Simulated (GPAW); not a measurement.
# A resonance of the K K edge of KF (Carobbiite, Fm-3m) against bond length

The cell was scaled uniformly, with the atoms at fixed fractional places, and the K K spectrum of atom 1 (6 F at 2.67 Å (octahedral, site symmetry m-3m) at V × 1) was computed each time (GPAW, PBE, full core hole (charged cell), 12-atom cell with 6.5 Å between holes, 3×3×3 k points, dipole transitions, Gaussian full width 0.9 eV up to 4 eV, rising linearly to 3.5 eV at 25 eV). One of the maxima over 12 eV that can be followed through the series is drawn at random; its energy counts from each run's own zero, the lowest empty level, and is refined by a parabola through three grid points.

| volume | nearest distance R (Å) | maximum (eV) |
| --- | --- | --- |
| V × 0.94 | 2.617 | 25.44 |
| V × 1 | 2.672 | ? |
| V × 1.03 | 2.698 | 23.99 |
| V × 1.09 | 2.750 | 23.20 |

A scattering resonance should follow E = a + b/R². Fit this to the given rows and predict the maximum at V × 1.

With x = 1/R²: 0.14601, 0.13738 and 0.13223 Å⁻², mean 0.13854; the mean of E is 24.210 eV. Σ(x − x̄)(E − Ē) = 0.01582 and Σ(x − x̄)² = 9.696e-05, so b = 163.1 eV Å² and a = 24.210 − 163.1 × 0.13854 = 1.61 eV. The line passes the given rows within 0.03 eV. At R = 2.672 Å, x = 0.14006 and E = 24.46 eV. The run gives 24.44 eV: the interpolation misses by +0.02 eV, against a total move of 2.24 eV over the series. The offset a shouldn't be read as the rule's energy origin: the zero itself moves with volume. Over so small a range of R any smooth trend fits this form. The mesh is coarse (0.39 Å⁻¹ between points), so small maxima may be mesh ripples. The structure is a published determination, not relaxed.

Wall times in the study that this comes from, which may hold more runs than are used here (GPAW, PBE, KF, cutoff 500 eV), all on 4 MPI ranks of Arm Neoverse V2, shared host:

| run | atoms | k-mesh | spectrum's k-mesh | empty bands | core hole | wall time |
| --- | --- | --- | --- | --- | --- | --- |
| SCF | 2 | 8×8×8 | – | – | – | 4.2 s |
| core-level spectrum | 12 | 3×2×3 | 3×3×3 | 139 | FCH | 1.9 min |
| core-level spectrum | 12 | 3×2×3 | 3×3×3 | 131 | FCH | 2.2 min |
| core-level spectrum | 12 | 3×2×3 | 3×3×3 | 143 | FCH | 2 min |
| core-level spectrum | 12 | 3×2×3 | 3×3×3 | 151 | FCH | 2.3 min |

[Hosts, paths, dates, database ids (printed as entryN), source tags and the programs' standing remarks are cut or masked in the printed files.]

[Lists of maxima count a maximum above −3 eV only where it reaches 4 % of the highest in the window and stands out from its surroundings by 2 % of it (1.5 % where it reaches 55 %); shoulders and weaker maxima are passed over, and of the rest the first, up to two pre-edge ones and the few strongest are named.]
